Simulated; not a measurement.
# P (layers cut from the bulk crystal): band gap by G0W0 on PBE, part 2 of 2

Wanted: the gap of P (layers cut from the bulk crystal) with a many-body correction, and the time that it takes.

PBE, then G0W0 on it, plane waves, PAW. Known limits of the many-body steps: finite bands, screening cutoff and k mesh; no spin-orbit coupling in G0W0; screening cutoff under 40 eV in some runs; crude mesh.

So far. Step 2 (The PBE band structure): Over mesh and path the gap is 0.734 eV, from k = (0.000, 0.050, 0.000) to k = Γ. The least direct gap found is 0.735 eV, at k = Γ. The program's warnings for this run: xc potential rough in thin density.

In doubt: masses and optical values from hybrid runs of this build are listed as unsure (in some of the runs), which bears on the screening that GW takes from such a start.

### Step 3. G0W0 on the 6×8×1 mesh

G0W0 replaces the xc potential by a self-energy built once from the orbitals of the start. Levels are corrected in the window of bands that the input names, at points of the mesh.

This step: G0W0 on PBE, plane waves, PAW.

Input file input.yaml:

```yaml
crystal:
  lattice:
    - [4.4390622987, 0.0, 0.0]
    - [0.0, 3.2970572555, 0.0]
    - [0.0, 0.0, 27.4]
  atoms:
    - { symbol: P, position: [0.4175124655, 0.3983795, 0.4612794121] }
    - { symbol: P, position: [0.0824875345, 0.8983795, 0.4612794121] }
    - { symbol: P, position: [0.9175124655, 0.8983795, 0.5387205879] }
    - { symbol: P, position: [0.5824875345, 0.3983795, 0.5387205879] }
  periodic: [true, true, false]
kpoints:
  mp_grid: { grid: [6, 8, 1] }
hamiltonian:
  xc: pbe
scf:
  occupations: { method: fixed }
  convergence: { dr2_threshold: 1.0e-10 }
gw:
  n_empty_bands: 651
  ecut_chi: 80.0
  qp_bands: [v2, c2]
  qp_kpoints: band_edges
  screening: { model: contour_deformation }
```

Launch:

```console
$ dft run input.yaml --threads 2 --pin off --max-ram 92160MiB --backend cuda --events-out ev --progress --plain --runs-dir out --devices 1 --max-vram 13GiB  # rebuilt from the run's record
```

Numbers of over 12 decimals in the logs are rounded to 6 here.

Output:

```text
GPUs: using 1 of 1 available (devices: 1).
[...]
GPU FFT provider: cuFFT
GPU libraries: cuBLAS 13.8.2, cuFFT 12.4.0, cuSOLVER 12.3.4
Crystal: 4 atoms, lattice volume = 401.022 Å³
Basis set: ecut = 420 eV, 7891 PW (Γ)
Bands: 14, of which v1, the nominal top of the filled ones, is band 10 counted from 1 (9 counted from 0)
Symmetry: 8 space group operations
[...]
k-points: 20 of 48
[...]
GPU buffer pool allocated for 138240 grid points (all kernels)
[...]
SCF iter   1: F=—  HF=-3022.630626 eV  |F-HF|=—  |Δ(HF+E_count)|=         —  Δρ=1.19e-3  dr2=6.68e-3  ethr=1.77e-3  ⟨swp⟩=7.2  Hψ=2110  notcnv=0  defer=36
[...]
SCF iter   7: F=-3022.630098 eV  HF=-3022.630098 eV  |F-HF|=2.18e-11  |Δ(HF+E_count)|=  4.52e-10  Δρ=8.30e-8  dr2=2.18e-11  ethr=1.00e-12  ⟨swp⟩=9.2  Hψ=2187  notcnv=0
SCF 1 converged in 7 iterations: F = -3022.630098 eV  dr2 = 2.18e-11
[...]
NSCF: frozen V_eff on 20 k-points, pencils in batches of 32, up to order 56
the band table was solved once the SCF had ended and its energy, with any forces and stress, was formed, with the checks that follow a solve (2574 applications of the Hamiltonian). They found nothing against the state; the energy, forces and stress were not computed again (output.eigenvalues in the input reference)
[...]
NSCF: frozen V_eff on 20 k-points
G₀W₀ screening: q 1/20
[... further progress lines ...]
SCF converged after 7 iterations
Free energy (F): -3022.630098 eV
[...]
Internal energy: -3022.630098 eV  (E = F + TS)
E sigma→0 (E₀):  -3022.630098 eV
Fermi energy:    -4.918369 eV
[...]
--- Band table (eV; the first three rows and the last of 20) ---
  k-point 0: bands = [... 6 lower, -8.4002, -6.7892, -6.7007, -4.9184, -4.1815, -3.3745, -2.2238, -1.4822]
  k-point 1: bands = [... 6 lower, -9.2633, -7.5174, -6.7013, -4.9758, -4.0022, -2.4096, -1.9643, -1.0103]
  k-point 2: bands = [... 6 lower, -8.9728, -7.8885, -6.6109, -5.3909, -3.6754, -3.4787, -1.6630, -1.3123]
  k-point 19: bands = [... 6 lower, -9.7816, -9.7816, -6.2211, -6.2211, -2.5188, -2.5188, -0.6759, -0.6759]
--- G₀W₀: contour deformation, 7 samples at zero and on the imaginary axis and 1 off it, 48 q-points, 651 empty bands' worth ---
  eigenvalues of the whole cell's RPA ε∞ on this k-mesh (on a slab, of 1 + 4πα/V) = 1.1592, 3.1939, 6.1207; static W/v taken at q = 0 is 0.448537
  bands read: the sum over 661 bands ends inside a degenerate multiplet in 8 slots, whose members it reads at an even weight; the widest, k=4: bands 661 to 662 (counted from 1) at 1/2 each
  gw.qp_kpoints: band_edges: 10 of 20 stored k-points solved, in 1 pass; an edge of the gap read off the rows below is read off those points alone
    valence top: of the k-points left out ik 11 came nearest to being solved in a further pass, in band 10 (counted from 1, as in the quasiparticle table): it holds the edge there only if its correction is more favourable than any solved in that band by at least 0.654 eV; those differ by 0.084 eV
    conduction bottom: of the k-points left out ik 4 came nearest to being solved in a further pass, in band 11 (counted from 1, as in the quasiparticle table): it holds the edge there only if its correction is more favourable than any solved in that band by at least 0.516 eV; those differ by 0.200 eV
    ik  band        ε_KS         Σx   Σc(E_QP)       V_xc       Z   E_QP_lin       E_QP  E_QP is
     0     9     -6.7007   -16.9149     1.5222   -15.0191  0.6868    -7.0917    -7.0744  root
     0    10     -4.9184   -15.1080     0.9508   -13.7560  0.6872    -5.3403    -5.3195  root
     0    11     -4.1815    -7.7240    -3.1923   -11.2889  0.7017    -3.7919    -3.8089  root
     0    12     -3.3745    -7.9105    -3.9952   -12.3670  0.7003    -2.8823    -2.9132  root
     1     9     -6.7013   -14.8508     1.9096   -12.4413  0.6611    -7.2449    -7.2011  root
     1    10     -4.9758   -15.4889     1.0530   -14.0346  0.6852    -5.3980    -5.3771  root
     1    11     -4.0022    -7.6784    -3.2887   -11.3508  0.7007    -3.6005    -3.6185  root
     1    12     -2.4096    -8.6795    -4.2604   -13.4431  0.6772    -1.8642    -1.9063  root
     2     9     -6.6109   -15.2879     1.8680   -12.9286  0.6663    -7.1414    -7.1021  root
     2    10     -5.3909   -15.6299     1.2361   -13.9821  0.6807    -5.8246    -5.8026  root
     2    11     -3.6754    -8.1736    -3.6948   -12.3000  0.6990    -3.2185    -3.2439  root
     2    12     -3.4787    -7.6077    -3.5636   -11.5842  0.6961    -3.0434    -3.0659  root
     3     9     -6.9357   -15.3726     1.8418   -13.0710  0.6585    -7.4280    -7.3954  root
     3    10     -6.1939   -15.4675     1.5396   -13.4958  0.6691    -6.6522    -6.6259  root
     3    11     -3.8492    -7.9151    -3.4166   -11.6997  0.7027    -3.4648    -3.4812  root
     3    12     -3.1604    -7.2445    -3.9329   -11.5962  0.6992    -2.7173    -2.7417  root
     5     9     -6.0635   -15.3154     1.5466   -13.3103  0.6727    -6.5542    -6.5219  root
     5    10     -5.7933   -14.7338     1.1641   -13.1749  0.6731    -6.2089    -6.1881  root
     5    11     -3.4351    -7.8420    -3.2357   -11.4198  0.6944    -3.0787    -3.0930  root
     5    12     -3.2425    -7.7059    -4.0739   -12.2470  0.7003    -2.7430    -2.7753  root
     9     9     -6.4743   -15.5582     1.7726   -13.3181  0.6661    -6.9747    -6.9419  root
     9    10     -6.4743   -15.5582     1.7726   -13.3181  0.6661    -6.9747    -6.9419  root
     9    11     -3.6519    -7.6338    -3.7243   -11.7696  0.7017    -3.2179    -3.2403  root
     9    12     -3.6519    -7.6338    -3.7243   -11.7696  0.7017    -3.2179    -3.2403  root
    10     9     -6.9323   -15.3346     1.9779   -12.9362  0.6389    -7.3837    -7.3527  root
    10    10     -5.1938   -15.8192     1.1711   -14.2357  0.6882    -5.6280    -5.6062  root
    10    11     -3.0206    -9.3786    -4.0875   -14.0085  0.6964    -2.4267    -2.4782  root
    10    12     -3.0021    -7.9882    -3.9506   -12.3997  0.6949    -2.5093    -2.5411  root
    13     9     -6.8316   -15.1463     1.9652   -12.7000  0.6566    -7.3516    -7.3128  root
    13    10     -6.0307   -15.5428     1.6348   -13.4445  0.6724    -6.5257    -6.4943  root
    13    11     -3.0660    -7.9334    -3.8482   -12.2144  0.6943    -2.6063    -2.6332  root
    13    12     -2.2942    -7.4094    -4.0917   -11.9446  0.6842    -1.8203    -1.8506  root
    16     9     -5.8258   -15.9440     1.4055   -14.1217  0.6817    -6.2663    -6.2426  root
    16    10     -5.8258   -15.9440     1.4055   -14.1217  0.6817    -6.2663    -6.2426  root
    16    11     -2.2032    -8.7587    -4.3328   -13.6201  0.6794    -1.6270    -1.6745  root
    16    12     -2.2032    -8.7587    -4.3328   -13.6201  0.6794    -1.6270    -1.6745  root
    19     9     -6.2211   -15.4961     1.7706   -13.2469  0.6681    -6.7348    -6.6998  root
    19    10     -6.2211   -15.4961     1.7706   -13.2469  0.6681    -6.7348    -6.6998  root
    19    11     -2.5188    -7.4340    -3.9816   -11.8589  0.6893    -2.0468    -2.0755  root
    19    12     -2.5188    -7.4340    -3.9816   -11.8589  0.6893    -2.0468    -2.0755  root
```

Wall time 47 s (1 × NVIDIA H100 80GB HBM3 (shared by 6 runs) with 2 threads of AMD EPYC 7R13 (Zen 3), shared host); peak memory 4.1 GiB.

This step gave:

- bands summed: 661
- plane waves in the screening matrix: 653
- q-points in the mesh: 48
- G0W0 gap over the corrected points: 1.511 eV
- k of the valence top: 0, 0, 0
- k of the conduction bottom: 0, 0, 0
- starting gap on the mesh: 0.7369 eV
- Z at the valence top: 0.6872
- Z at the conduction bottom: 0.7017
- least direct G0W0 gap over the corrected points: 1.511 eV

Over 10 of 20 irreducible mesh points the G0W0 gap is 1.511 eV, direct, at k = Γ. The PBE gap of this run on the mesh is 0.737 eV. The two states that bound the G0W0 gap lie that far apart at the start, so the correction of the gap is 1.511 − 0.737 = +0.774 eV. The start of this run differs from the step before in mesh (4×6×1 and 6×8×1).

Labels follow the order of the start: v1 is the top filled band, c1 the lowest empty one; levels that stay degenerate share a row, the window can cut a multiplet, doubted levels are not marked in this list, bands outside the window were not corrected, and the list may be a part of the corrected levels. Levels before and after the correction, in eV, zero at the valence-band top of each column:

```
           conduction bottom  valence top
Kohn-Sham               0.74         0.00
     G0W0               1.51         0.00
```

```
           level  occupation  energy (eV)
Kohn-Sham   Γ v2           2       -1.782
Kohn-Sham   Γ v1           2        0.000
Kohn-Sham   Γ c1           0        0.737
Kohn-Sham   Γ c2           0        1.544
     G0W0   Γ v2           2       -1.755
     G0W0   Γ v1           2        0.000
     G0W0   Γ c1           0        1.511
     G0W0   Γ c2           0        2.406
```

The parts of the quasiparticle energy for the two states that bound the G0W0 gap, in eV on the run's own scale (QP = start + Σx + Σc − Vxc, with Σc at the quasiparticle energy):

```
             edge  k  band   start       Σx      Σc      Vxc      Z      QP
      valence top  Γ    10  −4.918  −15.108   0.951  −13.756  0.687  −5.319
conduction bottom  Γ    11  −4.181   −7.724  −3.192  −11.289  0.702  −3.809
```

### Step 4. Side by side

Each gap is the least one over the points named; times are wall times on shared hosts, not benchmarks. A G0W0 time includes the run's own self-consistent start. Rows marked * are further runs, not shown as steps, whose inputs differ from the G0W0 step on the same start in the columns given; solver thresholds can differ too. Rows marked ? have an edge level that the program doubts.

```
     level    mesh       files, cutoff  bands summed, screening                            points  gap (eV)            valence top      conduction bottom  least direct gap (eV)     time
       PBE   4×6×1  soft_2 PAW, 420 eV                        -                     mesh and path     0.734  (0.000, 0.050, 0.000)                      Γ                  0.735    3.4 s
G0W0@PBE*?   6×8×1  soft_2 PAW, 420 eV               117, 24 eV  13 of 20 irreducible mesh points     1.430                      Γ  (0.000, 0.125, 0.000)                  1.439     23 s
 G0W0@PBE*   6×8×1  soft_2 PAW, 420 eV               312, 48 eV  10 of 20 irreducible mesh points     1.397                      Γ                      Γ                  1.397     53 s
  G0W0@PBE   6×8×1  soft_2 PAW, 420 eV               661, 80 eV  10 of 20 irreducible mesh points     1.511                      Γ                      Γ                  1.511     47 s
G0W0@PBE*?   6×8×1  soft_2 PAW, 420 eV             1207, 120 eV  10 of 20 irreducible mesh points     1.553                      Γ                      Γ                  1.553  1.8 min
 G0W0@PBE*  8×10×1  soft_2 PAW, 420 eV               312, 48 eV  14 of 30 irreducible mesh points     1.431                      Γ                      Γ                  1.431     53 s
 G0W0@PBE*   2×2×1  soft_2 PAW, 420 eV               312, 48 eV     all 4 irreducible mesh points     0.585                      Γ                      Γ                  0.585     10 s
 G0W0@PBE*   4×4×1  soft_2 PAW, 420 eV               312, 48 eV    5 of 9 irreducible mesh points     1.252                      Γ                      Γ                  1.252     16 s
```

### Step 5. Results

| Item | Value |
| --- | --- |
| PBE gap over mesh and path | 0.734 eV, from k = (0.000, 0.050, 0.000) to k = Γ |
| G0W0@PBE gap over 10 of 20 irreducible mesh points | 1.511 eV, direct, at k = Γ |
| GW settings | 6×8×1 mesh, 651 empty bands, screening to 80 eV |
| known limits | finite bands, screening cutoff and k mesh; no spin-orbit coupling in G0W0; screening cutoff under 40 eV in some runs; crude mesh |

What this shows: Over 10 of 20 irreducible mesh points the G0W0 gap is 1.511 eV, direct, at k = Γ. The PBE gap of this run on the mesh is 0.737 eV. The two states that bound the G0W0 gap lie that far apart at the start, so the correction of the gap is 1.511 − 0.737 = +0.774 eV. The valence state moves by −5.319 − (−4.918) = −0.401 eV and the conduction state by −3.809 − (−4.181) = +0.372 eV, on the run's own scale; how far single levels stand from their limit in bands is not shown. Over mesh and path, PBE puts the valence top at k = (0.000, 0.050, 0.000), where no G0W0 correction was computed. The G0W0 gap over the whole zone is therefore not known from this run; at its settings it can only be equal to or under the 1.511 eV found, and no correction is carried over from another point. For the start itself the gap is 0.734 eV over mesh and path and 0.737 eV on the mesh of the G0W0 run, in runs that differ in mesh (4×6×1 and 6×8×1). From 117 bands and 24 eV to 1207 bands and 120 eV the gap moves by 1.553 − 1.430 = +0.123 eV (rung by rung 1.430, 1.397, 1.511, 1.553 eV); bands and screening cutoff rise together, so their parts are not told apart. The states that bound the gap change along the series, so no limit is drawn and it is not known. With the 8×10×1 mesh in place of the 6×8×1 mesh and all else as in the G0W0@PBE row with 312 bands, the gap differs by 1.431 − 1.397 = +0.034 eV, and that of the start by 0.737 − 0.737 = +0.000 eV. With the 2×2×1 mesh in place of the 6×8×1 mesh and all else as in the G0W0@PBE row with 312 bands, the gap differs by 0.585 − 1.397 = −0.812 eV, and that of the start by 0.700 − 0.737 = −0.037 eV. With the 4×4×1 mesh in place of the 6×8×1 mesh and all else as in the G0W0@PBE row with 312 bands, the gap differs by 1.252 − 1.397 = −0.145 eV, and that of the start by 0.733 − 0.737 = −0.004 eV. G0W0 on other starts in this series, not shown as steps and not all at these settings: 1.960 eV on HSE06 (6×8×1, soft_2 PAW, 312 bands, 48 eV). The G0W0 runs are scalar-relativistic. G0W0 is shown with one set of atomic data (soft_2 PAW), so the error from the files is not known here. A screening cutoff under 40 eV is crude: G0W0@PBE with 117 bands at 24 eV. The 2×2×1 mesh is crude for this cell: the images of its supercell lie only 7 Å apart.

[Paths, hosts, dates, memory and timing lines, banners, echoed tables and standing remarks are left out of the program output.]

[Logs are printed without paths, hosts, clocks, repeated set-up lines and the standing remarks that a program may print on its own settings, such as how far it seeks lower states.]

[Runs of the session that timed out or met a known fault of the program may be left out.]

[Cells called generated may have been cut or substituted from an entry of the Crystallography Open Database or the Materials Project.]

[Hosts, paths, dates, database ids (printed as entryN), source tags and the programs' standing remarks are cut or masked in the printed files.]
